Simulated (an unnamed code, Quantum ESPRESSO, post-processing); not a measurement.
# Tuning the work function of Fe(100), part 2 of 2

Which overlayers raise and which lower the work function of Fe(100), and does electronegativity predict it?

Quantum ESPRESSO 7.5; plane-wave DFT, PBE, GBRV ultrasoft pseudopotentials; geometry by the unnamed code with PAW datasets.

So far. Step 7 (Projections on atomic orbitals, O overlayer): The atomic orbitals miss 0.4 % of the occupied states; for empty states the projections can miss much more. Step 8 (Relaxation with the unnamed code, S overlayer): The relaxation lowers the energy by 24 meV an atom. Held were the atoms numbered 1, 2 and 3; the forces quoted are those on the free ones.

### 9. Ground state, S overlayer

Level of this step: plane-wave DFT, PBE, GBRV ultrasoft pseudopotentials (Quantum ESPRESSO 7.5).

Input file S.esm.in:

```
&control
  prefix = 'S.esm'
  outdir = './out'
  pseudo_dir = './pseudo'
  calculation = 'scf'
  tprnfor = .true.
/
&system
  ibrav = 0
  nat = 6
  ntyp = 2
  ecutwfc = 40
  ecutrho = 200
  occupations = 'smearing'
  smearing = 'mv'
  degauss = 0.02
  assume_isolated = 'esm'
  esm_bc = 'bc1'
  nspin = 2
  starting_magnetization(1) = 0.42
/
&electrons
  conv_thr = 1e-07
  mixing_beta = 0.4
  electron_maxstep = 120
  mixing_mode = 'local-TF'
/
ATOMIC_SPECIES
  Fe  55.8450  fe_pbe_v1.5.uspp.F.UPF
  S   32.0600  s_pbe_v1.4.uspp.F.UPF
CELL_PARAMETERS angstrom
  2.87000000000000 0.00000000000000 0.00000000000000
  0.00000000000000 2.87000000000000 0.00000000000000
  0.00000000000000 0.00000000000000 24.74000000000000
ATOMIC_POSITIONS crystal
  Fe  0.000000000000 0.000000000000 -0.137511407742
  Fe  0.500000000000 0.500000000000 -0.079508174142
  Fe  0.000000000000 0.000000000000 -0.021504940442
  Fe  0.500000000000 0.500000000000 0.034805835573
  Fe  -0.000000000000 0.000000000000 0.096082477293
  S   0.500000000000 0.500000000000 0.137511407742
K_POINTS automatic
  8 8 1 0 0 0
```

The run is started by

```console
$ OMP_NUM_THREADS=1 mpirun -n 4 pw.x -nk 4 -in S.esm.in > S.esm.out
```

This step gave:

- free energy: -17357.6933 eV
- Fermi energy: -4.268 eV
- magnetization: 12.15 μB
- absolute magnetization: 12.87 μB
- site moments: 2.951, 2.502, 2.532, 2.548, 1.533, -0.0455 μB
- vacuum line at the lower end of the cell, over the Fermi level: 3.893 eV
- vacuum line at the upper end of the cell, over the Fermi level: 4.642 eV

The potential energy, planar mean oscillates, so the rows of the table below give means over windows of 1.37 Å about each position, cut where the curve ends. Its maxima inside the range that stand out by 2 % of the span (Å: eV): -2.6: -5.77, -1.3: -5.53, 0.1: -6.42, 1.6: -4.87, 2.9: -15.3. Its minima: -3.4: -16.8, -1.9: -16.9, -0.6: -16.8, 0.8: -16.8, 2.4: -18.9, 3.3: -17.2.

Electrostatic potential energy of an electron; zero at the Fermi level. The potential energy, planar mean by z; means over each step:

z (Å), potential energy, planar mean (eV) and a bar from the least value:
```
   -11.68        3.9 #############################
   -10.31        3.9 #############################
    -8.94        3.9 #############################
    -7.57        3.9 #############################
    -6.20        3.8 #############################
    -4.83        2.3 ##########################
    -3.46      -10.9 ####
    -2.09      -11.5 ###
    -0.72      -11.4 ###
     0.65      -11.7 ###
     2.02      -11.9 ##
     3.39      -13.3 
     4.76        3.1 ###########################
     6.13        4.6 ##############################
     7.50        4.6 ##############################
     8.87        4.6 ##############################
    10.24        4.6 ##############################
    11.61        4.6 ##############################
```

The covered face stands at 4.64 eV against 3.86 eV when clean.

Inside the slab this potential holds the local part of the pseudopotentials, which can be repulsive at the nuclei; only its value in the vacuum has a meaning of its own.

### 10. Projected density of states, S overlayer

Input file S.pdos.in:

```
&projwfc
  prefix = 'S.esm'
  outdir = './out'
  filpdos = 'S.pdos'
  Emin = -12.268
  Emax = -0.268
  DeltaE = 0.1
  ngauss = 0
  degauss = 0.01
/
```

The run is started by

```console
$ OMP_NUM_THREADS=1 mpirun -n 4 projwfc.x -in S.pdos.in > S.pdos.out
```

Numbers from this step:

- spilling of the projection: 0.0057

Projected DOS an atom, spin up over height of the atomic layer and energy from the Fermi level. Columns are the atomic layers from the bottom up.

Values in states/eV, 22 rows by 6 columns, each cell a mean:
```
0.26 0.20 0.19 0.21 0.47 0.42
0.17 0.13 0.13 0.18 0.47 0.32
0.19 0.23 0.20 0.19 0.33 0.14
0.18 0.33 0.39 0.30 0.41 0.15
0.26 0.90 0.96 0.56 0.53 0.10
0.58 1.60 1.64 1.03 1.15 0.16
1.07 2.28 2.14 2.24 1.63 0.14
1.66 1.11 0.75 0.93 1.45 0.16
1.29 0.41 0.50 0.65 0.71 0.11
2.49 0.83 0.87 0.98 0.58 0.11
1.59 1.06 1.40 1.26 0.90 0.24
1.49 1.14 1.05 1.42 0.75 0.30
1.01 0.95 0.77 0.91 0.55 0.34
0.67 0.75 0.69 0.67 0.44 0.30
0.22 0.41 0.51 0.52 0.33 0.24
0.13 0.19 0.18 0.20 0.16 0.21
0.06 0.09 0.13 0.24 0.49 0.67
0.05 0.09 0.09 0.10 0.16 0.22
0.04 0.06 0.06 0.07 0.23 0.39
0.03 0.05 0.07 0.09 0.22 0.36
0.01 0.03 0.04 0.07 0.20 0.33
0.02 0.03 0.04 0.04 0.08 0.11
```
Columns: height of the atomic layer (Å) from -3.40 to 3.40 (not evenly spaced); rows upwards: energy from the Fermi level (eV) from -8.00 to 1.30.

Projected DOS an atom, spin dn over height of the atomic layer and energy from the Fermi level. Columns are the atomic layers from the bottom up.

Ten even steps from '_' (0.01 states/eV) to '@' (1.96 states/eV), each cell a mean:
```
@@++==++++__
++....==%%__
@@::::----__
++::..::--__
------::--__
==++++--==__
==++**++--__
::--::--::__
::--::====..
::::--::::..
__........__
__......::::
________....
__________..
__________..
________..--
__________..
__________..
________..::
__________..
__________..
____________
```
Columns: height of the atomic layer (Å) from -3.40 to 3.40 (not evenly spaced); rows upwards: energy from the Fermi level (eV) from -8.00 to 1.30.

The atomic orbitals miss 0.6 % of the occupied states; for empty states the projections can miss much more.

### 11. Relaxation with the unnamed code, Cl overlayer

Level of this step: plane-wave DFT, PBE, unnamed-code PAW (unnamed code).

System of this step: Fe(100), 5 layers, one monolayer of Cl on hollow sites. The cell holds 6 atoms: 5 Fe and 1 Cl. Its edges and angles: a = 2.870 Å, b = 2.870 Å, c = 24.740 Å, α = 90.0°, β = 90.0°, γ = 90.0°. It derives from Fe. Vacuum lies along c.

Input file input.yaml:

```yaml
crystal:
  lattice:
    - [2.87, 0.0, 0.0]
    - [0.0, 2.87, 0.0]
    - [0.0, 0.0, 24.74]
  atoms:
    - { symbol: Fe, position: [0.0, 0.0, 0.3354890865], spin: 2.5 }
    - { symbol: Fe, position: [0.5, 0.5, 0.3934923201], spin: 2.5 }
    - { symbol: Fe, position: [0.0, 0.0, 0.4514955538], spin: 2.5 }
    - { symbol: Fe, position: [0.5, 0.5, 0.5094987874], spin: 2.5 }
    - { symbol: Fe, position: [0.0, 0.0, 0.567502021], spin: 2.5 }
    - { symbol: Cl, position: [0.5, 0.5, 0.6145904531] }
magnetization:
  spin_polarized: true
kpoints:
  mp_grid: { grid: [8, 8, 1] }
hamiltonian:
  xc: pbe
scf:
  occupations: { method: fermi_dirac, width: 0.1 }
  convergence: { dr2_threshold: 1.0e-08 }
efield:
  axis: 3
  dipole_correction: true
  ramp_position: 0.97
  ramp_width: 0.04
relax:
  f_tol: 0.01
  constraints: [{ sites: [0, 1, 2] }]
output:
  write_potential: true
  write_density: true
  volumetric_format: npy
```

The run is started by

```console
$ dft run input.yaml --threads 4 --pin off --max-ram 8192MiB --backend cpu --events-out ev --progress --plain --runs-dir out
```

It took 64 s on 4 threads; peak memory 0.72 GiB.

The steps of the relaxation:

```
step  energy less that of the first step (eV)  largest force component (eV/Å)
   1                                   0.0000                          1.7458
   2                                  -0.1494                          1.2268
   3                                  -0.2897                          0.1390
   4                                  -0.2977                          0.0804
   5                                  -0.2982                          0.0040
```

The atoms that moved most (Å):

```
atom     dx     dy      dz  length
 Cl6  0.000  0.000   0.384   0.384
 Fe5  0.000  0.000   0.082   0.082
 Fe4  0.000  0.000  -0.041   0.041
```

Final coordinates:

```xyz
6
Lattice="2.8700 0.0000 0.0000 0.0000 2.8700 0.0000 0.0000 0.0000 24.7400" Properties=species:S:1:pos:R:3
Fe    0.0000    0.0000    8.3000
Fe    1.4350    1.4350    9.7350
Fe    0.0000    0.0000   11.1700
Fe    1.4350    1.4350   12.5641
Fe    0.0000    0.0000   14.1223
Cl    1.4350    1.4350   15.5886
```

The relaxation lowers the energy by 50 meV an atom. Held were the atoms numbered 1, 2 and 3; the forces quoted are those on the free ones.

Read from the output:

- free energy: -23480.6635 eV
- energy at zero smearing: -23480.5650 eV
- smearing term TS: 0.1970 eV
- Fermi energy: 3.204 eV
- magnetization: 13.65 μB
- absolute magnetization: 14.22 μB
- site moments: 2.962, 2.443, 2.407, 2.595, 2.986, 0.2045 μB
- work function of the upper face: 4.933 eV
- work function of the lower face: 3.912 eV
- dipole along the normal: -0.04647 e·Å

### 12. SCF with pw.x, Cl overlayer

Level of this step: plane-wave DFT, PBE, GBRV ultrasoft pseudopotentials (Quantum ESPRESSO 7.5).

Input file Cl.esm.in:

```
&control
  prefix = 'Cl.esm'
  outdir = './out'
  pseudo_dir = './pseudo'
  calculation = 'scf'
  tprnfor = .true.
/
&system
  ibrav = 0
  nat = 6
  ntyp = 2
  ecutwfc = 40
  ecutrho = 200
  occupations = 'smearing'
  smearing = 'mv'
  degauss = 0.02
  assume_isolated = 'esm'
  esm_bc = 'bc1'
  nspin = 2
  starting_magnetization(1) = 0.42
/
&electrons
  conv_thr = 1e-07
  mixing_beta = 0.4
  electron_maxstep = 120
  mixing_mode = 'local-TF'
/
ATOMIC_SPECIES
  Fe  55.8450  fe_pbe_v1.5.uspp.F.UPF
  Cl  35.4500  cl_pbe_v1.4.uspp.F.UPF
CELL_PARAMETERS angstrom
  2.87000000000000 0.00000000000000 0.00000000000000
  0.00000000000000 2.87000000000000 0.00000000000000
  0.00000000000000 0.00000000000000 24.74000000000000
ATOMIC_POSITIONS crystal
  Fe  0.000000000000 0.000000000000 -0.147304608140
  Fe  0.500000000000 0.500000000000 -0.089301374540
  Fe  0.000000000000 0.000000000000 -0.031298140840
  Fe  0.500000000000 0.500000000000 0.025052957272
  Fe  -0.000000000000 0.000000000000 0.088035335305
  Cl  0.500000000000 0.500000000000 0.147304608140
K_POINTS automatic
  8 8 1 0 0 0
```

The run is started by

```console
$ OMP_NUM_THREADS=1 mpirun -n 4 pw.x -nk 4 -in Cl.esm.in > Cl.esm.out
```

Numbers from this step:

| Property | Result |
| --- | --- |
| free energy | -17482.4159 eV |
| Fermi energy | -4.398 eV |
| magnetization | 14.03 μB |
| absolute magnetization | 14.64 μB |
| site moments | 3.001, 2.533, 2.525, 2.687, 3.027, 0.211 μB |
| vacuum line at the lower end of the cell, over the Fermi level | 3.923 eV |
| vacuum line at the upper end of the cell, over the Fermi level | 4.873 eV |

The potential energy, planar mean oscillates, so the rows of the table below give means over windows of 1.49 Å about each position, cut where the curve ends. Its maxima inside the range that stand out by 2 % of the span (Å: eV): -3.0: -5.78, -1.5: -5.49, -0.1: -6.27, 1.4: -4.18, 3.0: -5.69. Its minima: -3.7: -16.9, -2.2: -16.8, -0.8: -16.8, 0.6: -16.8, 2.2: -17.8, 3.7: -17.7.

Electrostatic potential energy of an electron; zero at the Fermi level. Potential energy, planar mean against z; means over each step:

```
 z (Å)  potential energy, planar mean (eV)
-11.62                                3.92
-10.13                                3.92
 -8.64                                3.92
 -7.15                                3.91
 -5.66                                3.47
 -4.17                               -6.95
 -2.68                               -11.4
 -1.19                               -11.3
  0.30                               -11.5
  1.79                               -10.8
  3.28                               -11.4
  4.77                                1.88
  6.26                                4.85
  7.75                                4.87
  9.24                                4.87
 10.73                                4.87
 12.22                                4.87
```

The covered face stands at 4.87 eV against 3.86 eV when clean.

Inside the slab this potential holds the local part of the pseudopotentials, which can be repulsive at the nuclei; only its value in the vacuum has a meaning of its own.

### 13. Projections on atomic orbitals, Cl overlayer

Input file Cl.pdos.in:

```
&projwfc
  prefix = 'Cl.esm'
  outdir = './out'
  filpdos = 'Cl.pdos'
  Emin = -12.398
  Emax = -0.398
  DeltaE = 0.1
  ngauss = 0
  degauss = 0.01
/
```

The run is started by

```console
$ OMP_NUM_THREADS=1 mpirun -n 4 projwfc.x -in Cl.pdos.in > Cl.pdos.out
```

This step gave:

- spilling of the projection: 0.0049

Projected DOS an atom, spin up over height of the atomic layer and energy from the Fermi level. Columns are the atomic layers from the bottom up.

Ten even steps from '0' (0.01 states/eV) to '9' (2.49 states/eV), each cell a mean:
```
000000
000000
000000
011000
023200
145421
399841
653561
512351
823340
744450
644450
432451
333220
012110
000001
000023
000001
000001
000002
000001
000000
```
Columns: height of the atomic layer (Å) from -3.64 to 3.64 (not evenly spaced); rows upwards: energy from the Fermi level (eV) from -8.00 to 1.50.

Projected DOS an atom, spin dn over height of the atomic layer and energy from the Fermi level. Columns are the atomic layers from the bottom up.

Values in states/eV, 22 rows by 6 columns, each cell a mean:
```
1.74 1.34 1.21 1.17 1.79 0.11
1.33 0.43 0.51 0.41 1.13 0.10
1.57 0.32 0.35 0.57 1.30 0.20
1.49 0.47 0.34 0.80 1.21 0.13
0.71 0.64 0.64 0.52 0.41 0.02
0.90 1.08 1.24 0.98 0.91 0.09
1.00 1.19 1.21 1.09 0.64 0.04
0.51 0.64 0.45 0.67 0.52 0.03
0.41 0.64 0.56 0.67 0.49 0.35
0.43 0.61 0.56 0.47 0.27 0.28
0.24 0.34 0.38 0.34 0.24 0.49
0.15 0.25 0.27 0.24 0.18 0.40
0.08 0.13 0.13 0.11 0.04 0.07
0.10 0.13 0.12 0.11 0.07 0.23
0.08 0.15 0.14 0.13 0.20 0.85
0.05 0.08 0.09 0.10 0.21 0.81
0.05 0.08 0.08 0.07 0.11 0.37
0.03 0.05 0.04 0.04 0.10 0.39
0.05 0.07 0.08 0.10 0.18 0.55
0.01 0.02 0.03 0.05 0.15 0.45
0.02 0.03 0.05 0.05 0.09 0.18
0.01 0.01 0.02 0.02 0.02 0.04
```
Columns: height of the atomic layer (Å) from -3.64 to 3.64 (not evenly spaced); rows upwards: energy from the Fermi level (eV) from -8.00 to 1.50.

The atomic orbitals miss 0.5 % of the occupied states; for empty states the projections can miss much more.

### 14. The series side by side

Against the clean face, with Pauling's electronegativity for orientation:

```
overlayer  electronegativity  height over the top plane (Å)  change of work function (eV)  step from the unnamed code's dipole (eV)
        O               3.44                           0.43                         +0.52                           +0.49
        S               2.58                           1.02                         +0.78                           +0.74
       Cl               3.16                           1.47                         +1.01                           +1.00
```

All levels:

```
level  covered face (eV)  bare face (eV)  unnamed, covered face (eV)  dipole by the unnamed code (e Å)
clean              3.865           3.867                       3.87                -9.47e-4
    O              4.387           3.849                      4.352                -0.02321
    S              4.642           3.893                      4.643                -0.03479
   Cl              4.873           3.923                      4.933                -0.04647
```

### 15. Worked from the printed numbers

Under Cl the faces differ by +0.95 eV. By the Helmholtz relation p = −Δφ A/180.95 = -0.0433 e Å a cell, or -0.21 D; the unnamed code's dipole is -0.0465 e Å.

### 16. Results

| Item | Value |
| --- | --- |
| work function of the clean face | 3.86 eV |
| change under O | +0.52 eV |
| change under S | +0.78 eV |
| change under Cl | +1.01 eV |

In words: On a clean face of 3.86 eV the changes run from +0.52 eV (O) to +1.01 eV (Cl) (PBE, GBRV ultrasoft). Electronegativity alone doesn't order the changes: height, charge transfer and the push-back of the metal's own spill-out all enter the dipole. Of 4 overlayers planned, 3 are shown; the others were not run or did not converge. The bare face moves by 0.07 eV over the row; it should not move at all, so the changes above are uncertain by about as much. Full 1×1 monolayers on one site are model structures; at this coverage neighbours depolarise each other, and real layers may take other sites or reconstruct. The upper layers were relaxed under PBE at the tabulated lattice constant.

Calculation against experiment:

```
                             quantity  measured  PBE, GBRV ultrasoft, clean
work function (clean (100) face) (eV)      4.75             3.86 (-0.89 eV)
```

Measured values from arxiv:1902.07811 (2019).

How well it matches: The work function is off by -0.89 eV: a clear miss. The grades are ours: good and fair within 3 and 7 % for the work function. Other measurements of the same face can differ from the value quoted by 0.1 to 0.2 eV.

[Logs are printed without paths, hosts, clocks, repeated set-up lines and the standing remarks that a program may print on its own settings, such as how far it seeks lower states.]

[Hosts, paths, dates, database ids (printed as entryN), source tags and the programs' standing remarks are cut or masked in the printed files.]

[Maps of the electrostatic potential energy from the unnamed code leave out the sawtooth potential of an applied field or a dipole correction, so their vacuum need not be flat; planar profiles and work functions include it.]
